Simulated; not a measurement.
# TiAu: unfolded bands

How much of the parent's band structure survives the superstructure in TiAu? Spin–orbit coupling is left out of the bands unless a step names it.

Program: an electronic-structure code. Level of theory: DFT, LDA, plane-wave PAW, default files, scalar-relativistic, in the first sound run; inputs show where later runs differ. Results are calculated unless marked as measured.

### 1. Set-up

Symmetry: P4/nmm, No. 129, tetragonal system. Conventional cell: a = 3.322 Å, b = 3.322 Å, c = 6.103 Å, α = 90.00°, β = 90.00°, γ = 90.00°. Nearest to Au lie 5 Ti at 2.72 to 3.03 Å and 4 Au at 2.90 Å. Nearest to Ti lie 5 Au at 2.72 to 3.03 Å and 4 Ti at 2.87 Å. Farther neighbours are not listed.

### 2. Effective bands

The supercell folds the bands of 4 small cells together. Projecting each state on the small cell's wave vectors undoes that and gives the initial-state part of what angle-resolved photoemission maps, without matrix elements.

Contents of input.yaml:

```yaml
crystal:
  lattice:
    - [3.32226218, 0.0, 0.0]
    - [0.0, 3.32226218, 0.0]
    - [0.0, 0.0, 6.10292196]
  atoms:
    - { symbol: Au, position: [0.5, 0.0, 0.63965515] }
    - { symbol: Au, position: [0.0, 0.5, 0.36034485] }
    - { symbol: Ti, position: [0.5, 0.0, 0.13550115] }
    - { symbol: Ti, position: [0.0, 0.5, 0.86449885] }
kpoints:
  mp_grid: { grid: [10, 10, 6] }
  band_path:
    path:
      - [[0.0, 0.0, 0.0], [0.0, 0.5, 0.0], [0.5, 0.5, 0.0], [0.0, 0.0, 0.0], [0.0, 0.0, 0.5], [0.0, 0.5, 0.5], [0.5, 0.5, 0.5], [0.0, 0.0, 0.5]]
      - [[0.0, 0.5, 0.0], [0.0, 0.5, 0.5]]
      - [[0.5, 0.5, 0.0], [0.5, 0.5, 0.5]]
    npoints: 5
scf:
  occupations: { method: fermi_dirac, width: 0.05 }
  n_extra_bands: 10
hamiltonian:
  xc: lda
  pseudopotentials: { kind: paw }
output:
  forces: true
  stress: true
  dos:
    projected: true
    de: 0.05
    e_range: [-30, 12]
    nscf_kmesh: { grid: [14, 14, 8] }
  fatbands: true
  eigenstates:
    kpoints:
      - [0.0, 0.0, 0.0]
      - [0.0, 0.08566083, 0.0]
      - [0.0, 0.17132167, 0.0]
      - [0.0, 0.2569825, 0.0]
      - [0.0, 0.34264333, 0.0]
      - [0.0, 0.42830417, 0.0]
      # [... 44 more points ...]
      - [-0.48603533, -0.48603533, 0.31471333]
      - [-0.48603517, -0.48603517, 0.15735667]
    e_range: [-9.0, 4.0]
    unfold: { supercell_matrix: [[0, 1, 1], [1, 0, 1], [2, 2, 0]] }
```

The run is started by

```bash
$ dft run input.yaml --threads 4 --pin off --max-ram 10240MiB --backend cpu --events-out ev --progress --plain --runs-dir out
```

Numbers of over 12 decimals in the logs are rounded to 6 here.

What it wrote:

```text
scf.n_extra_bands = 10 over 31 filled bands (N_el = 62.0): the run solves 41 bands
Engine: dft, x86_64-unknown-linux-gnu
Pseudopotentials: kind: paw
Pseudopotential: Au, paw, valence charge 19, recommended cutoff 420 eV (normal), Au.paw
Pseudopotential: Ti, paw, valence charge 12, recommended cutoff 420 eV (normal), Ti.paw
Functional definition: SPW92
  exchange = slater_x
  correlation = pw_c
Crystal: 4 atoms, lattice volume = 67.361 Å³
Basis set: ecut = 420 eV, 1341 PW (Γ)
Bands: 41, of which v1, the nominal top of the filled ones, is band 31 counted from 1 (30 counted from 0)
Symmetry: 16 space group operations
Space group: P4/nmm (ITA 129), of the structure as read, at distance tolerance 4.1e-5 Å
k-points: 84 of 600
Non-local potential: Au, projectors of the file, l = 0: 3, l = 1: 2, l = 2: 2, l = 3: 1
Non-local potential: Ti, projectors of the file, l = 0: 3, l = 1: 2, l = 2: 3, l = 3: 1
PAW form: soft (Blöchl's): semilocal exchange-correlation on the pseudo side does not see the compensation charge
PAW frozen core: Au, regenerated for the run's functional, and the local potential with it (the file was generated under x = pbe(κ = 0.804, μ = 0.219515), c = pbe(β = 0.066725))
PAW frozen core: Ti, regenerated for the run's functional, and the local potential with it (the file was generated under x = pbe(κ = 0.804, μ = 0.219515), c = pbe(β = 0.066725))
PAW one-centre angular grid: Au, 590 points (default); XC on 64 Gauss nodes
PAW one-centre angular grid: Ti, 590 points (default); XC on 64 Gauss nodes
Initial density: superposition of atomic densities (neutral atoms: chi_scale 0, normalization atom), corrected by the library's trained network
Initial wavefunctions: pseudopotential atomic-orbital guess
Functional: x = slater, c = lda
SCF iter   1: F=—  HF=-30632.417569 eV  |F-HF|=—  |Δ(HF+E_count)|=         —  Δρ=9.98e-3  dr2=8.58e-2  ethr=1.77e-3  ⟨swp⟩=4.8  Hψ=10720  notcnv=0  defer=17
preconditioner: auto → Kerker (q_TF=auto, 2.691 Å⁻¹)  [metal: Δε(μ)=0.019 eV  Ē_g=6.715 eV  σ=0.050 eV  W_gap=0.09  n_scr=20 (ndim 8)  ℏωp=24.8 eV  f_vac=0.000  D(μ)=2.27/eV (n_scr^D=16)]
SCF iter   2: F=—  HF=-30632.409071 eV  |F-HF|=—  |Δ(HF+E_count)|=   8.50e-3  Δρ=5.34e-3  dr2=3.69e-2  ethr=1.38e-4  ⟨swp⟩=2.0  Hψ=4792  notcnv=0  defer=123
SCF iter   3: F=—  HF=-30632.403164 eV  |F-HF|=—  |Δ(HF+E_count)|=   5.91e-3  Δρ=8.47e-4  dr2=3.11e-3  ethr=5.95e-5  ⟨swp⟩=2.0  Hψ=4268  notcnv=0  defer=123
SCF iter   4: F=—  HF=-30632.402670 eV  |F-HF|=—  |Δ(HF+E_count)|=   4.94e-4  Δρ=2.99e-4  dr2=1.06e-4  ethr=5.02e-6  ⟨swp⟩=2.0  Hψ=3883  notcnv=0  defer=123
SCF iter   5: F=—  HF=-30632.402657 eV  |F-HF|=—  |Δ(HF+E_count)|=   1.32e-5  Δρ=5.07e-5  dr2=1.77e-6  ethr=1.70e-7  ⟨swp⟩=2.0  Hψ=4494  notcnv=0  defer=123
SCF iter   6: F=—  HF=-30632.402667 eV  |F-HF|=—  |Δ(HF+E_count)|=   1.04e-5  Δρ=1.68e-5  dr2=2.44e-7  ethr=2.85e-9  ⟨swp⟩=2.6  Hψ=5939  notcnv=0  defer=123
SCF iter   7: F=-30632.402667 eV  HF=-30632.402667 eV  |F-HF|=4.89e-9  |Δ(HF+E_count)|=   3.09e-8  Δρ=3.93e-6  dr2=1.08e-8  ethr=1.61e-10  ⟨swp⟩=8.5  Hψ=11586  notcnv=0
SCF 1 converged in 7 iterations: F = -30632.402667 eV  dr2 = 1.08e-8
  greatest PAW one-centre occupation: 1.003 electrons in one spin orbital (limit 2), on the Au atom at site 1 (counted from 0), in its partial waves of l = 0
NSCF: frozen V_eff on 48 k-points
NSCF: frozen V_eff on 180 k-points
[...]
SCF converged after 7 iterations
Free energy (F): -30632.402667 eV
Harris-Foulkes:  -30632.402667 eV  (|F-HF|=4.89e-9)
Internal energy: -30632.383870 eV  (E = F + TS)
E sigma→0 (E₀):  -30632.393269 eV
Entropy (-TS):   -0.018797 eV (-4.699 meV/atom)
Fermi energy:    17.213819 eV
--- Per-component energies (eV) ---
  E_band       = -792.411795
  E_kinetic    = 1752.422064
  E_local      = -5429.030545  (includes V_loc(G=0)·N_el)
  E_nonlocal   = 179.603244
  E_hartree    = 2286.567483
  E_xc         = -648.896002
  E_vxc        = -796.105443  (∫ρ·V_xc dr)
  E_paw        = -20840.993336  (= ΣΔE_a)
  E_vpaw       = -1072.439269  (= ΣTr[D̂ρ^β])
  E_aug_tail   = 0.002718  (compensation charges beyond the density's cutoff)
  E_ewald      = -7933.756833
  E_core_change = 1.697336  (= ΣΔE_core)
  E_smearing   = -0.018797  (= −TS)
  E_closure    = -0.000000  (closes the sum)
  Σ components = -30632.402667   (vs F -30632.402667, Δ=0.00e0)
--- Forces (eV/Å), atoms counted from 1 ---
  atom   1  Au     0.00000000     0.00000000     0.06177355
  atom   2  Au    -0.00000000     0.00000000    -0.06177355
  atom   3  Ti    -0.00000000     0.00000000     0.08458532
  atom   4  Ti     0.00000000     0.00000000    -0.08458532
  max |Σ_I F_I| component: 4.16e-17 eV/Å
--- Stress (GPa, compression-positive) ---
       -7.731418      -0.000000       0.000000
       -0.000000      -7.731418       0.000000
        0.000000       0.000000      -9.077748
  P = ⅓ Tr σ = -8.1802 GPa (-81.802 kbar)
--- Band table (eV; the first three rows and the last of 84) ---
  k-point 0: bands = [... 27 lower, 13.5506, 15.1157, 16.3213, 17.7096, 17.7096, 18.5067, 18.5901, 19.3243, ... 6 higher]
  k-point 1: bands = [... 27 lower, 13.5389, 15.3736, 16.3708, 17.7338, 17.7338, 18.5298, 18.5631, 19.1914, ... 6 higher]
  k-point 2: bands = [... 27 lower, 13.5150, 15.7441, 16.4719, 17.8058, 17.8058, 18.5059, 18.5776, 18.8144, ... 6 higher]
  k-point 83: bands = [... 27 lower, 14.9432, 15.8499, 15.8499, 16.4237, 16.4237, 18.5696, 18.5696, 19.6470, ... 6 higher]
```

Elapsed: 8.7 s, on 4 threads of Intel Xeon Platinum 8259CL at 2.50GHz (Skylake/Cascade Lake), shared host; peak memory 0.75 GiB; 33 s of CPU time.

In the SCF lines HF is the Harris–Foulkes energy and dr2 the Hartree energy of the density residual, in eV; the loop may stop once dr2 is under the threshold and the program's other checks hold. Hψ counts applications of the Hamiltonian.

Numbers from this step:

```yaml
free_energy: -30632.4027 eV
energy_at_zero_smearing: -30632.3933 eV
smearing_term_ts: 0.01880 eV
fermi_energy: 17.21 eV
symmetry_operations: 16
pressure: -8.180 GPa
zero_of_energy: Fermi level
share_of_occupied_states_in_no_projected_shell: 0.0255 of the occupied states in the window
dos_at_the_fermi_level: 2.167 states/eV/cell
```

A(k,E), total over k along the path and E. Zero: Fermi level.

Ten even steps from '_' (0.02 eV⁻¹) to '@' (1.90 eV⁻¹), each cell a mean:
```
::::--==++==**++::::----....::::__..::::--....::--++==--==--
..::::::--##%%%%==--====--::::..--====--==--::--++##++::::**
++--::::::::..::::--==++----==++======----====::::::::--::==
==**--::==::__..::......::--++==++==::______::==::..__....__
++--======..____--::..__..--==++==..________..::::__________
..__......______..::++--::..__........____..::....________==
____..::::..__....--::--++::____..::::::..::----......::----
__....::............::--::::____....::::::--::::....::::----
....__..____________....____......______..__________..::::::
::____....________..::::____..::______::--..________::----::
____..::..______........__..________::::......______........
__..::..............::----....__..::::::::::..::....::------
..==**====++==++------::==--::..--::::------::::====--::::::
::--==::::::--::::==----==++::::--======++====------++++==--
@@--::==::......::--....::--##@@++==============::..----::..
++**++****::__..--::..__..--**++**==--......::==::......____
__..--::==--..::**==--------..__..==++------==++--..::------
____....::++####::--======..______..::::::::::..==##----====
____::..__..::..____..::::::______....____________::..__..::
____::____________________::______::________________________
__::..____________________::..__::__________________________
::--________________________==::--__________________________
```
Columns: k along the path (Å⁻¹) from 0 to 9.03 (not evenly spaced); rows upwards: E (eV) from -8.71 to 2.78.

Electronic bands along the path, in eV, zero at the Fermi level; # counts the bands kept:

```
          point    #11    #12    #13    #14    #15    #16   #17   #18
              Γ  -3.94  -3.67  -2.11  -0.91   0.48   0.48  1.28  1.36
0.40 of the way  -3.69  -3.39  -1.42  -0.79   0.65   0.79  1.06  1.21
              X  -2.73  -2.73  -0.89  -0.89   0.27   0.27  0.56  0.56
0.40 of the way  -2.56  -2.56  -0.82  -0.82  -0.31  -0.31  1.02  1.02
              M  -2.13  -2.13  -1.25  -1.25  -0.15  -0.15  1.66  1.66
0.40 of the way  -3.46  -2.35  -0.74  -0.71  -0.36   0.36  0.70  1.53
              Γ  -3.94  -3.67  -2.11  -0.91   0.48   0.48  1.28  1.36
0.40 of the way  -3.90  -3.69  -1.77  -0.84   0.52   0.52  1.31  1.33
              Z  -3.85  -3.72  -1.34  -0.70   0.64   0.64  1.25  1.38
0.40 of the way  -3.80  -3.73  -1.16  -0.69   0.07   0.53  0.71  0.97
              R  -2.94  -2.94  -1.73  -1.73   0.17   0.17  0.68  0.68
0.40 of the way  -2.50  -2.50  -1.78  -1.78  -0.35  -0.35  1.13  1.13
              A  -2.28  -2.28  -1.38  -1.38  -0.80  -0.80  1.34  1.34
0.60 of the way  -3.58  -3.34  -0.91  -0.80  -0.33   0.74  0.97  1.03
              Z  -3.85  -3.72  -1.34  -0.70   0.64   0.64  1.25  1.38
      jump to X  -2.73  -2.73  -0.89  -0.89   0.27   0.27  0.56  0.56
0.40 of the way  -2.79  -2.79  -1.13  -1.13   0.13   0.13  0.60  0.60
              R  -2.94  -2.94  -1.73  -1.73   0.17   0.17  0.68  0.68
      jump to M  -2.13  -2.13  -1.25  -1.25  -0.15  -0.15  1.66  1.66
0.40 of the way  -2.18  -2.18  -1.29  -1.29  -0.44  -0.44  1.68  1.68
              A  -2.28  -2.28  -1.38  -1.38  -0.80  -0.80  1.34  1.34
```

Of the projections kept (Au s, Au d, Ti s, Ti d, not projected), the largest for each band there; the rest of the weight can lie on other orbitals:

```
point        #11        #12        #13        #14                 #15                 #16        #17        #18
    Γ  Au d 0.94  Au d 0.96  Ti s 0.31  Ti d 0.92           Ti d 0.99           Ti d 0.99  Ti d 0.96  Ti d 0.93
    X  Au d 0.59  Au d 0.59  Ti d 0.68  Ti d 0.68  not projected 0.90  not projected 0.90  Ti d 0.92  Ti d 0.92
    M  Ti d 0.55  Ti d 0.55  Ti d 0.76  Ti d 0.76  not projected 0.79  not projected 0.79  Ti d 0.80  Ti d 0.80
    Γ  Au d 0.94  Au d 0.96  Ti s 0.31  Ti d 0.92           Ti d 0.99           Ti d 0.99  Ti d 0.96  Ti d 0.93
    Z  Au d 0.98  Au d 0.94  Ti d 0.73  Ti d 0.86           Ti d 0.98           Ti d 0.98  Ti d 0.95  Ti d 0.94
    R  Au d 0.45  Au d 0.45  Ti s 0.33  Ti s 0.33           Ti d 0.75           Ti d 0.75  Ti d 0.87  Ti d 0.87
```

Peaks of A(k,E) at the labelled points: for each region the eleven nearest the zero at most, each over 6 % of that point's highest, and the highest may be left out; weight and spread sum the levels within three half widths or 0.3 eV, so near peaks share levels. Peaks of the spectral function:

```
point  weight on  E (eV)  A (1/eV)  weight near the peak  rms spread of levels (eV)
    Γ      total   -4.95     2.928                 2.083                      0.079
    Γ      total   -2.11     0.693                 0.413                          0
    Γ      total    0.49     1.602                 0.942                          0
    Γ      total    1.33     1.678                 1.025                      0.039
    Γ      total    2.57     0.635                 0.451                      0.184
    H      total   -6.49     2.044                 1.276                      0.009
    H      total   -4.97     0.325                 0.159                      0.088
    H      total   -3.93     1.205                 1.106                      0.189
    H      total   -0.89     0.466                 0.276                          0
    H      total    0.51     0.145                 0.054                      0.002
    H      total    2.17     2.361                 2.092                      0.244
    H      total    2.65     1.389                 2.092                      0.244
    N      total   -6.59      1.28                 0.753                          0
    N      total   -5.97     0.875                 0.467                          0
    N      total   -4.57     0.506                 0.677                      0.217
    N      total   -4.13     0.891                 0.677                      0.217
    N      total   -3.39     0.909                 0.507                      0.003
    N      total   -2.15     0.738                 0.401                      0.006
    N      total   -1.23      1.08                 0.616                      0.003
    N      total   -0.15      1.46                 0.872                      0.004
    N      total    1.69     1.536                 1.147                      0.115
    N      total    2.41     0.976                 0.919                      0.264
    P      total   -6.57       0.5                  0.25                      0.001
    P      total   -5.95     0.932                 0.534                      0.001
    P      total   -4.59      1.44                  1.32                      0.229
    P      total   -4.15     1.125                  1.32                      0.229
    P      total   -3.39     0.911                 0.491                      0.007
    P      total   -2.15     1.022                 0.598                      0.014
    P      total   -1.23     0.699                 0.391                      0.003
    P      total   -0.19     0.274                 0.134                      0.005
    P      total    1.85     1.298                  1.35                      0.298
    P      total    2.41     0.975                 1.078                      0.274
```

The DOS has structure finer than the step of the table below, so its rows give means over 0.5 eV, whole bins alone (the curve runs from -10.3 to 4.28 eV). Peaks (eV: height): total -5.92: 9.61, -3.92: 11.1, -0.72: 10.6, 1.88: 9.68; Au 5d -6.42: 5.14, -5.92: 8.99, -5.03: 8.32, -3.92: 9.74; Ti 3d -0.72: 8.95, 0.78: 5.42, 1.88: 8.35, 2.48: 7.62; Au 6s -6.53: 0.869, -3.92: 0.277, -2.42: 0.930, 3.88: 0.705; Ti 4s -6.42: 0.409, -5.72: 0.470, -4.42: 0.446, -1.02: 0.525.

* holds the states left over by the projection beside any projected weight of its own, shared among the starred shells. Table of DOS by E, zero at the Fermi level; means over each step; values in states/eV/cell:

```
E (eV)   total    Au 5d    Ti 3d   Au 6s    Ti 4s   Ti 4p*   Au 6p*
  -9.5       0        0        0       0        0        0        0
  -9.0  0.0162   1.3e-4   1.2e-4  0.0103  0.00561   6.7e-5   3.6e-5
  -8.5   0.288  0.00492  0.00273   0.192   0.0842  0.00248   9.6e-4
  -8.0   0.461   0.0198  0.00929   0.312    0.112  0.00513  0.00232
  -7.5   0.572   0.0674   0.0220   0.364    0.108  0.00646  0.00360
  -7.0    1.04    0.366   0.0633   0.496   0.0967  0.00933  0.00566
  -6.5    4.43     3.21    0.211   0.732    0.241   0.0214   0.0130
  -6.0    6.24     5.59    0.200   0.219    0.191   0.0245   0.0175
  -5.5    5.84     5.10    0.314   0.108    0.282   0.0192   0.0136
  -5.0    7.36     6.39    0.529   0.119    0.261   0.0374   0.0292
  -4.5    5.00     4.08    0.339   0.137    0.375   0.0385   0.0309
  -4.0    8.63     7.49    0.559   0.229    0.244   0.0559   0.0463
  -3.5    3.68     3.17    0.191   0.179    0.108   0.0191   0.0159
  -3.0    1.66    0.830    0.258   0.339    0.187   0.0233   0.0203
  -2.5    2.50    0.703    0.815   0.691    0.205   0.0467   0.0420
  -2.0   0.518    0.126    0.170   0.140   0.0596   0.0116   0.0108
  -1.5    1.54    0.229    0.758   0.126    0.292   0.0684   0.0689
  -1.0    4.59    0.432     3.17   0.157    0.436    0.199    0.194
  -0.5    4.52    0.270     3.46   0.150    0.202    0.228    0.217
   0.0    2.24    0.125     1.50  0.0918   0.0638    0.228    0.227
   0.5    3.57    0.206     3.07  0.0452   0.0539   0.0996    0.100
   1.0    4.74    0.376     4.14  0.0537   0.0464   0.0638   0.0631
   1.5    6.49    0.398     5.68   0.102   0.0865    0.108    0.109
   2.0    5.11    0.241     4.42  0.0940    0.153    0.101    0.101
   2.5    5.75    0.128     4.99   0.134    0.279    0.113    0.114
   3.0    2.60   0.0731     1.71   0.192    0.274    0.176    0.176
   3.5    1.88   0.0503    0.909   0.271    0.211    0.221    0.221
   4.0    2.16   0.0522    0.708   0.537    0.245    0.311    0.311
```

This run's widths, added to any smearing of the DOS itself: Gaussian 0.3 eV, Lorentzian 0.2 eV plus 0.05 an eV of depth. Table of intensity by binding energy, zero at the Fermi level; values in % of the maximum within 13 eV:

```
binding energy (eV)  21.2 eV  60 eV  100 eV  1486.7 eV  5950 eV
                 -1     1.64   1.70    2.10      0.872    0.859
                  0     15.4   16.4    25.2       3.32     3.02
                  1     45.8   48.8    74.2       10.8     9.87
                  2     12.4   12.8    14.8       7.95     8.34
                  3     27.6   27.8    24.0       25.2     25.8
                  4     99.4   99.4    73.7       99.4     99.4
                  5     91.9   92.0    68.3       91.9     91.7
                  6     77.2   77.0    55.2       79.2     79.6
                  7     18.4   18.3    13.9       19.0     20.1
                  8     4.36   4.29    3.48       4.76     5.50
                  9     1.88   1.86    1.47       1.97     2.15
                 10     1.09   1.09   0.842       1.09     1.14
```

Maxima picked by a test of local sharpness, so broad peaks and shoulders can be missing; peaks within 0.45 eV of a curve's cut are left out. Valence peaks, by row:

```
photon energy (eV)  binding energy (eV)  height (% of the maximum within 13 eV)  main shell  its share (%)
              21.2                  5.1                                   93.45       Au 5d          93.54
              21.2                    4                                     100       Au 5d          93.41
              21.2                 0.75                                   59.73       Ti 3d          87.14
                60                  5.1                                   93.48       Au 5d          93.06
                60                    4                                     100       Au 5d          92.95
                60                 0.75                                   63.96       Ti 3d          88.39
               100                  5.1                                   69.19       Au 5d           84.1
               100                    4                                   74.13       Au 5d          83.88
               100                  2.5                                   26.73       Ti 3d          62.01
               100                 0.75                                     100       Ti 3d          94.58
              1487                  5.1                                   93.52       Au 5d          98.93
              1487                    4                                     100       Au 5d          98.86
              1487                 0.85                                   11.16       Au 5d          71.28
              5950                  5.1                                   93.38       Au 5d          98.68
              5950                    4                                     100       Au 5d          98.47
              5950                    1                                   9.887       Au 5d          81.25
```

[end of part 1 of 2]

[Logs are printed without paths, hosts, clocks, repeated set-up lines and the standing remarks that a program may print on its own settings, such as how far it seeks lower states.]

[Hosts, paths, dates, database ids (printed as entryN), source tags and the programs' standing remarks are cut or masked in the printed files.]

[Maps of the electrostatic potential energy from the program leave out the sawtooth potential of an applied field or a dipole correction, so their vacuum need not be flat; work functions include it.]
